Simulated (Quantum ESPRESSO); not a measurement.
# ZnS (Wurtzite-2H): functionals and potentials for phonons, part 2 of 5

Wanted: the same phonon run on ZnS (Wurtzite-2H) at several levels.

Quantum ESPRESSO 7.5; DFT LDA, scalar-relativistic, plane waves, PseudoDojo norm-conserving pseudopotentials.

So far. Step 2 (A probe with smearing): A gap of 1.9 eV opens on this mesh, so the crystal is taken as an insulator; the start stands at -4.5 GPa. Step 4 (Self-consistent run for the response): The cell stands at 3.3e-4 GPa, close enough for phonons.

The database entry behind the starting cell has ideal inner coordinates that were not refined, so it need not match the best structure at ambient conditions.

## (5) Zone-centre response

At q = 0 one unit cell holds all displacements; symmetry groups them into irreducible representations that are solved one by one. The response to a field gives ε∞ and the Born charges, which polar modes need.

ph.in reads:

```
phonons
&INPUTPH
  prefix = 'x'
  outdir = './tmp'
  fildyn = 'g.dyn'
  tr2_ph = 1.0d-18
  epsil  = .true.
/
0.000000000000 0.000000000000 0.000000000000
```

The run is started by

```
> OMP_NUM_THREADS=1 mpirun -n 4 ph.x -nk 4 -in ph.in > ph.out
```

Output:

```text
[banners, grids, parts of the stress and lines that vanish by symmetry left out]
[banner, memory and clock lines left out]
Program PHONON v.7.5

     ./tmp/x.save/

     IMPORTANT: XC functional enforced from input :
     Exchange-correlation= PW
                           (   1   4   0   0   0   0   0)
     Any further DFT definition will be discarded
     Please, verify this is what you really want

     G-vector sticks info

     Reading collected, re-writing distributed wavefunctions in ./tmp/

     Number and degeneracy of irreps per q-point
       N         xq(1)         xq(2)         xq(3)   N irreps
       1   0.000000000   0.000000000   0.000000000       8
        1   1   1   1   2   2   2   2

     Calculation of q =    0.0000000   0.0000000   0.0000000

     phonons

     bravais-lattice index     =            4
     lattice parameter (alat)  =       7.0665  a.u.
     unit-cell volume          =     502.0107 (a.u.)^3
     number of atoms/cell      =            4
     number of atomic types    =            2
     kinetic-energy cut-off    =      84.0000  Ry
     charge density cut-off    =     336.0000  Ry
     convergence threshold     =      1.0E-18
     beta                      =       0.7000
     number of iterations used =            4
     Exchange-correlation= PW
                           (   1   4   0   0   0   0   0)

     celldm(1)=    7.06652  celldm(2)=    0.00000  celldm(3)=    1.64273
     celldm(4)=    0.00000  celldm(5)=    0.00000  celldm(6)=    0.00000

     crystal axes: (cart. coord. in units of alat)
               a(1) = (  1.0000  0.0000  0.0000 )
               a(2) = ( -0.5000  0.8660  0.0000 )
               a(3) = (  0.0000  0.0000  1.6427 )

     reciprocal axes: (cart. coord. in units 2 pi/alat)
               b(1) = (  1.0000  0.5774 -0.0000 )
               b(2) = (  0.0000  1.1547  0.0000 )
               b(3) = (  0.0000 -0.0000  0.6087 )

     Atoms inside the unit cell:

     Cartesian axes

     site n.  atom      mass           positions (alat units)
        1  Zn     65.3800   tau(    1) = (   -0.00000    0.57735    0.00095  )
        2  Zn     65.3800   tau(    2) = (    0.50000    0.28868    0.82231  )
        3  S      32.0600   tau(    3) = (   -0.00000    0.57735    0.61507  )
        4  S      32.0600   tau(    4) = (    0.50000    0.28868    1.43644  )

     Computing dynamical matrix for
                    q = (   0.0000000   0.0000000   0.0000000 )

     13 Sym.Ops. (with q -> -q+G )

     G cutoff =  425.0015  (  52285 G-vectors)     FFT grid: ( 45, 45, 72)
     number of k points=    21
                       cart. coord. in units 2pi/alat
        k(    1) = (   0.0000000   0.0000000   0.0000000), wk =   0.0138889
        k(    2) = (   0.0000000   0.0000000   0.1521858), wk =   0.0277778
        k(    3) = (   0.0000000   0.0000000  -0.3043716), wk =   0.0138889
        [... further k-points left out ...]

     PseudoPot. # 1 for Zn read from file:
     ./pseudo/Zn.upf
     Pseudo is Norm-conserving + core correction, Zval = 20.0
     Using radial grid of 1296 points,  6 beta functions with:
                l(1) =   0
                l(2) =   0
                l(3) =   1
                l(4) =   1
                l(5) =   2
                l(6) =   2

     PseudoPot. # 2 for S  read from file:
     ./pseudo/S.upf
     Pseudo is Norm-conserving + core correction, Zval =  6.0
     Using radial grid of 1132 points,  6 beta functions with:
                l(1) =   0
                l(2) =   0
                l(3) =   1
                l(4) =   1
                l(5) =   2
                l(6) =   2

     Mode symmetry, C_6v (6mm)  point group:

     Electric field:
     Dielectric constant
     Born effective charges as d Force / d E

     Atomic displacements:
     There are    8 irreducible representations

     Representation     1      1 modes -  To be done

     Representation     2      1 modes -  To be done

     Representation     3      1 modes -  To be done

     Representation     4      1 modes -  To be done

     Representation     5      2 modes -  To be done

     Representation     6      2 modes -  To be done

     Representation     7      2 modes -  To be done

     Representation     8      2 modes -  To be done

     Alpha used in Ewald sum =   2.8000

     Electric Fields Calculation

      iter #   1   av.it.:   9.4
      thresh= 1.000E-02 alpha_mix =  0.700 |ddv_scf|^2 =  1.326E-07

      iter #   2   av.it.:  18.4
      thresh= 3.641E-05 alpha_mix =  0.700 |ddv_scf|^2 =  1.330E-08

      iter #   3   av.it.:  18.0
      thresh= 1.153E-05 alpha_mix =  0.700 |ddv_scf|^2 =  1.166E-10

      iter #   4   av.it.:  18.7
      thresh= 1.080E-06 alpha_mix =  0.700 |ddv_scf|^2 =  8.226E-12

      iter #   5   av.it.:  18.3
      thresh= 2.868E-07 alpha_mix =  0.700 |ddv_scf|^2 =  2.014E-12

      iter #   6   av.it.:  17.0
      thresh= 1.419E-07 alpha_mix =  0.700 |ddv_scf|^2 =  5.307E-14

      iter #   7   av.it.:  18.3
      thresh= 2.304E-08 alpha_mix =  0.700 |ddv_scf|^2 =  2.443E-15

      iter #   8   av.it.:  18.4
      thresh= 4.943E-09 alpha_mix =  0.700 |ddv_scf|^2 =  4.408E-17

      iter #   9   av.it.:  18.8
      thresh= 6.639E-10 alpha_mix =  0.700 |ddv_scf|^2 =  5.783E-18

      iter #  10   av.it.:  18.0
      thresh= 2.405E-10 alpha_mix =  0.700 |ddv_scf|^2 =  5.706E-20

     End of electric fields calculation

          Dielectric constant in cartesian axis

          (       6.455176759       0.000000000       0.000000000 )
          (      -0.000000000       6.455176759       0.000000000 )
          (       0.000000000       0.000000000       6.347168574 )

          Effective charges (d Force / dE) in cartesian axis without acoustic sum rule applied (asr)

           atom    1  Zn    Mean Z*:        1.88057
      Ex  (        1.84392        0.00000        0.00000 )
      Ey  (        0.00000        1.84392        0.00000 )
      Ez  (       -0.00000       -0.00000        1.95388 )
           atom    2  Zn    Mean Z*:        1.88057
      Ex  (        1.84392       -0.00000       -0.00000 )
      Ey  (        0.00000        1.84392        0.00000 )
      Ez  (        0.00000        0.00000        1.95388 )
           atom    3  S     Mean Z*:       -1.93641
      Ex  (       -1.92426       -0.00000        0.00000 )
      Ey  (        0.00000       -1.92426       -0.00000 )
      Ez  (        0.00000       -0.00000       -1.96072 )
           atom    4  S     Mean Z*:       -1.93641
      Ex  (       -1.92426       -0.00000       -0.00000 )
      Ey  (       -0.00000       -1.92426       -0.00000 )
      Ez  (        0.00000        0.00000       -1.96072 )

          Effective charges Sum: Mean:       -0.11168
             -0.16069        0.00000       -0.00000
              0.00000       -0.16069        0.00000
             -0.00000        0.00000       -0.01367

          Effective charges (d Force / dE) in cartesian axis with asr applied:
           atom    1  Zn    Mean Z*:        1.90849
      E*x (        1.88409        0.00000        0.00000 )
      E*y (        0.00000        1.88409        0.00000 )
      E*z (       -0.00000       -0.00000        1.95730 )
           atom    2  Zn    Mean Z*:        1.90849
      E*x (        1.88409       -0.00000       -0.00000 )
      E*y (       -0.00000        1.88409        0.00000 )
      E*z (        0.00000        0.00000        1.95730 )
           atom    3  S     Mean Z*:       -1.90849
      E*x (       -1.88409       -0.00000        0.00000 )
      E*y (       -0.00000       -1.88409       -0.00000 )
      E*z (        0.00000       -0.00000       -1.95730 )
           atom    4  S     Mean Z*:       -1.90849
      E*x (       -1.88409       -0.00000       -0.00000 )
      E*y (       -0.00000       -1.88409       -0.00000 )
      E*z (        0.00000        0.00000       -1.95730 )

     Representation #   1 mode #   1

     Self-consistent Calculation

      iter #   1   av.it.:   8.0
      thresh= 1.000E-02 alpha_mix =  0.700 |ddv_scf|^2 =  3.198E-07

      iter #   2   av.it.:  16.1
      thresh= 5.655E-05 alpha_mix =  0.700 |ddv_scf|^2 =  3.338E-08

      iter #   3   av.it.:  16.0
      thresh= 1.827E-05 alpha_mix =  0.700 |ddv_scf|^2 =  3.815E-10

      iter #   4   av.it.:  16.6
      thresh= 1.953E-06 alpha_mix =  0.700 |ddv_scf|^2 =  3.047E-11

[...]
End of self-consistent calculation

     Convergence has been achieved

     Representation #   2 mode #   2

     Self-consistent Calculation

[...]
End of self-consistent calculation

     Convergence has been achieved

     Representation #   3 mode #   3

     Self-consistent Calculation

[...]
End of self-consistent calculation

     Convergence has been achieved

     Representation #   4 mode #   4

     Self-consistent Calculation

[...]
End of self-consistent calculation

     Convergence has been achieved

     Representation #   5 modes #   5   6

     Self-consistent Calculation

[...]
End of self-consistent calculation

     Convergence has been achieved

     Representation #   6 modes #   7   8

     Self-consistent Calculation

[...]
End of self-consistent calculation

     Convergence has been achieved

     Representation #   7 modes #   9  10

     Self-consistent Calculation

[...]
End of self-consistent calculation

     Convergence has been achieved

     Representation #   8 modes #  11  12

     Self-consistent Calculation

[...]
iter #   2   av.it.:  18.0
      thresh= 3.309E-05 alpha_mix =  0.700 |ddv_scf|^2 =  1.723E-08

      iter #   3   av.it.:  17.6
      thresh= 1.313E-05 alpha_mix =  0.700 |ddv_scf|^2 =  1.027E-10

      iter #   4   av.it.:  17.5
      thresh= 1.013E-06 alpha_mix =  0.700 |ddv_scf|^2 =  5.670E-13

      iter #   5   av.it.:  18.2
      thresh= 7.530E-08 alpha_mix =  0.700 |ddv_scf|^2 =  3.023E-14

      iter #   6   av.it.:  18.2
      thresh= 1.739E-08 alpha_mix =  0.700 |ddv_scf|^2 =  1.738E-16

      iter #   7   av.it.:  18.5
      thresh= 1.318E-09 alpha_mix =  0.700 |ddv_scf|^2 =  4.977E-18

      iter #   8   av.it.:  18.7
      thresh= 2.231E-10 alpha_mix =  0.700 |ddv_scf|^2 =  3.311E-20

     End of self-consistent calculation

     Convergence has been achieved

     Number of q in the star =    1
     List of q in the star:
          1   0.000000000   0.000000000   0.000000000

          Dielectric constant in cartesian axis

          (       6.455176759       0.000000000       0.000000000 )
          (      -0.000000000       6.455176759       0.000000000 )
          (       0.000000000       0.000000000       6.347168574 )

          Effective charges (d Force / dE) in cartesian axis without acoustic sum rule applied (asr)

           atom    1  Zn    Mean Z*:        1.88057
      Ex  (        1.84392        0.00000        0.00000 )
      Ey  (        0.00000        1.84392        0.00000 )
      Ez  (       -0.00000       -0.00000        1.95388 )
           atom    2  Zn    Mean Z*:        1.88057
      Ex  (        1.84392       -0.00000       -0.00000 )
      Ey  (        0.00000        1.84392        0.00000 )
      Ez  (        0.00000        0.00000        1.95388 )
           atom    3  S     Mean Z*:       -1.93641
      Ex  (       -1.92426       -0.00000        0.00000 )
      Ey  (        0.00000       -1.92426       -0.00000 )
      Ez  (        0.00000       -0.00000       -1.96072 )
           atom    4  S     Mean Z*:       -1.93641
      Ex  (       -1.92426       -0.00000       -0.00000 )
      Ey  (       -0.00000       -1.92426       -0.00000 )
      Ez  (        0.00000        0.00000       -1.96072 )

          Effective charges Sum: Mean:       -0.11168
             -0.16069        0.00000       -0.00000
              0.00000       -0.16069        0.00000
             -0.00000        0.00000       -0.01367

          Effective charges (d Force / dE) in cartesian axis with asr applied:
           atom    1  Zn    Mean Z*:        1.90849
      E*x (        1.88409        0.00000        0.00000 )
      E*y (        0.00000        1.88409        0.00000 )
      E*z (       -0.00000       -0.00000        1.95730 )
           atom    2  Zn    Mean Z*:        1.90849
      E*x (        1.88409       -0.00000       -0.00000 )
      E*y (       -0.00000        1.88409        0.00000 )
      E*z (        0.00000        0.00000        1.95730 )
           atom    3  S     Mean Z*:       -1.90849
      E*x (       -1.88409       -0.00000        0.00000 )
      E*y (       -0.00000       -1.88409       -0.00000 )
      E*z (        0.00000       -0.00000       -1.95730 )
           atom    4  S     Mean Z*:       -1.90849
      E*x (       -1.88409       -0.00000       -0.00000 )
      E*y (       -0.00000       -1.88409       -0.00000 )
      E*z (        0.00000        0.00000       -1.95730 )

     Diagonalizing the dynamical matrix

     q = (    0.000000000   0.000000000   0.000000000 )

 **************************************************************************
     freq (    1) =       0.026555 [THz] =       0.885791 [cm-1]
     freq (    2) =       0.066327 [THz] =       2.212425 [cm-1]
     freq (    3) =       0.066327 [THz] =       2.212425 [cm-1]
     freq (    4) =       2.042432 [THz] =      68.128198 [cm-1]
     freq (    5) =       2.042432 [THz] =      68.128198 [cm-1]
     freq (    6) =       5.958020 [THz] =     198.738159 [cm-1]
     freq (    7) =       8.688640 [THz] =     289.821845 [cm-1]
     freq (    8) =       8.803825 [THz] =     293.664000 [cm-1]
     freq (    9) =       8.803825 [THz] =     293.664000 [cm-1]
     freq (   10) =       8.956609 [THz] =     298.760307 [cm-1]
     freq (   11) =       8.956609 [THz] =     298.760307 [cm-1]
     freq (   12) =      10.447163 [THz] =     348.479864 [cm-1]
 **************************************************************************

     Mode symmetry, C_6v (6mm)  point group:

     freq (   1-   1) =          0.9  [cm-1]   --> A_1             I+R
     freq (   2-   3) =          2.2  [cm-1]   --> E_1             I+R
     freq (   4-   5) =         68.1  [cm-1]   --> E_2             R
     freq (   6-   6) =        198.7  [cm-1]   --> B_1
     freq (   7-   7) =        289.8  [cm-1]   --> A_1             I+R
     freq (   8-   9) =        293.7  [cm-1]   --> E_1             I+R
     freq (  10-  11) =        298.8  [cm-1]   --> E_2             R
     freq (  12-  12) =        348.5  [cm-1]   --> B_1
```

Elapsed: 25 min, on 4 MPI ranks of Arm Neoverse V1, shared host.

This step gave:

```yaml
miss_of_the_charge_sum_rule: 0.1607 e
largest_acoustic_frequency_at_the_zone_centre_before_the_sum_rule: 2.21 cm⁻¹
highest_optical_zone_centre_mode_no_lo_to_term: 348.5 cm⁻¹
lowest_optical_zone_centre_mode: 68.13 cm⁻¹
mean_high_frequency_dielectric_constant: 6.419
largest_born_charge_in_size_third_of_the_trace: 1.936 e
```

Born charge (rows field, columns displacement), before the sum rule (e), principal values of the symmetric part by kind of site:

| atom | atoms with these values | low | middle | high | mean |
| --- | --- | --- | --- | --- | --- |
| Zn1 | 2 | 1.84 | 1.84 | 1.95 | 1.88 |
| S3 | 2 | -1.96 | -1.92 | -1.92 | -1.94 |

In full for S3:

```
-1.92  0.00  0.00
 0.00 -1.92  0.00
 0.00  0.00 -1.96
```

High-frequency dielectric tensor:

```
6.46 0.00 0.00
0.00 6.46 0.00
0.00 0.00 6.35
```

The acoustic modes at Γ come out as far as 2.2 cm⁻¹ from zero, where they should vanish, a small numerical error; the Born charges miss their sum rule by 0.16 e, too much: mesh or cutoff is short for the field response.

## (6) Zone-centre analysis

A rigid shift of the crystal must cost nothing, but grids and finite bases break this; the acoustic sum rule is imposed before the matrix is diagonalised again. With Born charges the intensities follow, and the static dielectric tensor.

dynmat.in reads:

```
&INPUT
  fildyn = 'g.dyn'
  asr    = 'crystal'
  fileig = 'dynmat.eig'
  lperm  = .true.
/
```

The run is started by

```
> dynmat.x -in dynmat.in > dynmat.out
```

Output:

```text
[banner, memory and clock lines left out]
Program DYNMAT v.7.5

     Reading Dynamical Matrix from file g.dyn
     ...Force constants read
     ...epsilon and Z* read
     Acoustic Sum Rule: || Z*(ASR) - Z*(orig)|| =    1.138273E-01
     Acoustic Sum Rule: ||dyn(ASR) - dyn(orig)||=    5.764576E-05
     A direction for q was not specified:TO-LO splitting will be absent

     Polarizability (A^3 units)
     multiply by 0.356329 for Clausius-Mossotti correction
        32.293516   -0.000000    0.000000
         0.000000   32.293516    0.000000
         0.000000    0.000000   31.654130

     IR activities are in (D/A)^2/amu units

# mode   [cm-1]    [THz]      IR
    1     -0.00   -0.0000    0.0000
    2     -0.00   -0.0000    0.0000
    3      0.00    0.0000    0.0000
    4     68.13    2.0424    0.0000
    5     68.13    2.0424    0.0000
    6    198.74    5.9580    0.0000
    7    289.81    8.6884    8.2175
    8    293.67    8.8040    7.6143
    9    293.67    8.8040    7.6143
   10    298.76    8.9566    0.0000
   11    298.76    8.9566    0.0000
   12    348.48   10.4472    0.0000

Electronic dielectric permittivity tensor (relative, adimensional)
         6.455177   -0.000000    0.000000
         0.000000    6.455177    0.000000
         0.000000    0.000000    6.347169

 ... with zone-center polar mode contributions
         8.986503    0.000000    0.000000
         0.000000    8.986503   -0.000000
         0.000000   -0.000000    9.152222

[end of the log left out, with the tail of the file of modes that dynmat.x writes under the same name]
```

Run time: 0.51 s. Hardware: 1 thread.

Numbers from this step:

- mean static dielectric constant: 9.042

Unit eigenvectors of the mass-weighted matrix after the sum rule; no LO-TO term. Modes at Γ, with each element's share of the kinetic energy:

| mode | frequency (cm⁻¹) | symmetry | Zn % | S % |
| --- | --- | --- | --- | --- |
| 1 | 0.0 | acoustic | 67 | 33 |
| 2 | 0.0 | acoustic | 67 | 33 |
| 3 | 0.0 | acoustic | 67 | 33 |
| 4 | 68.1 | E2 | 74 | 26 |
| 5 | 68.1 | E2 | 74 | 26 |
| 6 | 198.7 | B1 | 96 | 4 |
| 7 | 289.8 | A1 | 33 | 67 |
| 8 | 293.7 | E1 | 33 | 67 |
| 9 | 293.7 | E1 | 33 | 67 |
| 10 | 298.8 | E2 | 26 | 74 |
| 11 | 298.8 | E2 | 26 | 74 |
| 12 | 348.5 | B1 | 4 | 96 |

Displacements in mode 4 (68.1 cm⁻¹), the largest set to 1:
```
Zn1 -0.03  1.00  0.00
Zn2  0.03 -1.00  0.00
S3   0.02 -0.84  0.00
S4  -0.02  0.84  0.00
```

Displacements in mode 6 (198.7 cm⁻¹), the largest set to 1:
```
Zn1  0.00  0.00  1.00
Zn2  0.00  0.00 -1.00
S3   0.00  0.00  0.28
S4   0.00  0.00 -0.28
```

Degenerate modes summed, no LO-TO term. Infrared lines, with heights relative to the strongest:

| position (cm⁻¹) | lines merged | label | IR intensity, relative |
| --- | --- | --- | --- |
| 68 | 2 | E2 | 0.0 |
| 199 | 1 | B1 | 0.0 |
| 290 | 1 | A1 | 54 |
| 294 | 2 | E1 | 100 |
| 299 | 2 | E2 | 0.0 |
| 348 | 1 | B1 | 0.0 |

Static dielectric tensor (ions relaxed, fixed cell):

```
8.99 0.00 0.00
0.00 8.99 0.00
0.00 0.00 9.15
```

The rule moves no optical mode by more than 0.1 cm⁻¹.

## (7) The LO-TO splitting (1 0 0)

A longitudinal polar mode sets up a macroscopic field that stiffens it; the term hangs on the direction from which q goes to zero.

dynmat.in reads:

```
&INPUT
  fildyn = 'g.dyn'
  asr    = 'crystal'
  fileig = 'dynmat.eig'
  q(1)   = 1.0
  q(2)   = 0.0
  q(3)   = 0.0
/
```

The run is started by

```
> dynmat.x -in dynmat.in > dynmat.out
```

Output:

```text
[banner, memory and clock lines left out]
Program DYNMAT v.7.5

     Reading Dynamical Matrix from file g.dyn
     ...Force constants read
     ...epsilon and Z* read
     Acoustic Sum Rule: || Z*(ASR) - Z*(orig)|| =    1.138273E-01
     Acoustic Sum Rule: ||dyn(ASR) - dyn(orig)||=    5.764576E-05

     Polarizability (A^3 units)
     multiply by 0.356329 for Clausius-Mossotti correction
        32.293516   -0.000000    0.000000
         0.000000   32.293516    0.000000
         0.000000    0.000000   31.654130

     IR activities are in (D/A)^2/amu units

# mode   [cm-1]    [THz]      IR
    1     -0.00   -0.0000    0.0000
    2      0.00    0.0000    0.0000
    3      0.00    0.0000    0.0000
    4     68.13    2.0424    0.0000
    5     68.13    2.0424    0.0000
    6    198.74    5.9580    0.0000
    7    289.81    8.6884    8.2175
    8    293.67    8.8040    7.6143
    9    298.76    8.9566    0.0000
   10    298.76    8.9566    0.0000
   11    346.50   10.3878    7.6143
   12    348.48   10.4472    0.0000

[end of the log left out, with the tail of the file of modes that dynmat.x writes under the same name]
```

It took 0.46 s on 1 thread.

This step gave:

| Quantity | Value |
| --- | --- |
| highest mode moved by the LO-TO term | 346.5 cm⁻¹ |

Zone-centre frequencies as printed; negative means imaginary. Modes:

| mode | frequency (cm⁻¹) |
| --- | --- |
| 1 | 0 |
| 2 | 0 |
| 3 | 0 |
| 4 | 68.13 |
| 5 | 68.13 |
| 6 | 198.7 |
| 7 | 289.8 |
| 8 | 293.7 |
| 9 | 298.8 |
| 10 | 298.8 |
| 11 | 346.5 |
| 12 | 348.5 |

The field moves one mode, from 294 to 346 cm⁻¹; the others stay.

(Part 2 of 5 ends here.)

[Host names and launcher messages were left out of these logs when they were recorded.]

[Logs are printed without paths, hosts, clocks, repeated set-up lines and the standing remarks that a program may print on its own settings, such as how far it seeks lower states.]

[Hosts, paths, dates, database ids (printed as entryN), source tags and the programs' standing remarks are cut or masked in the printed files.]
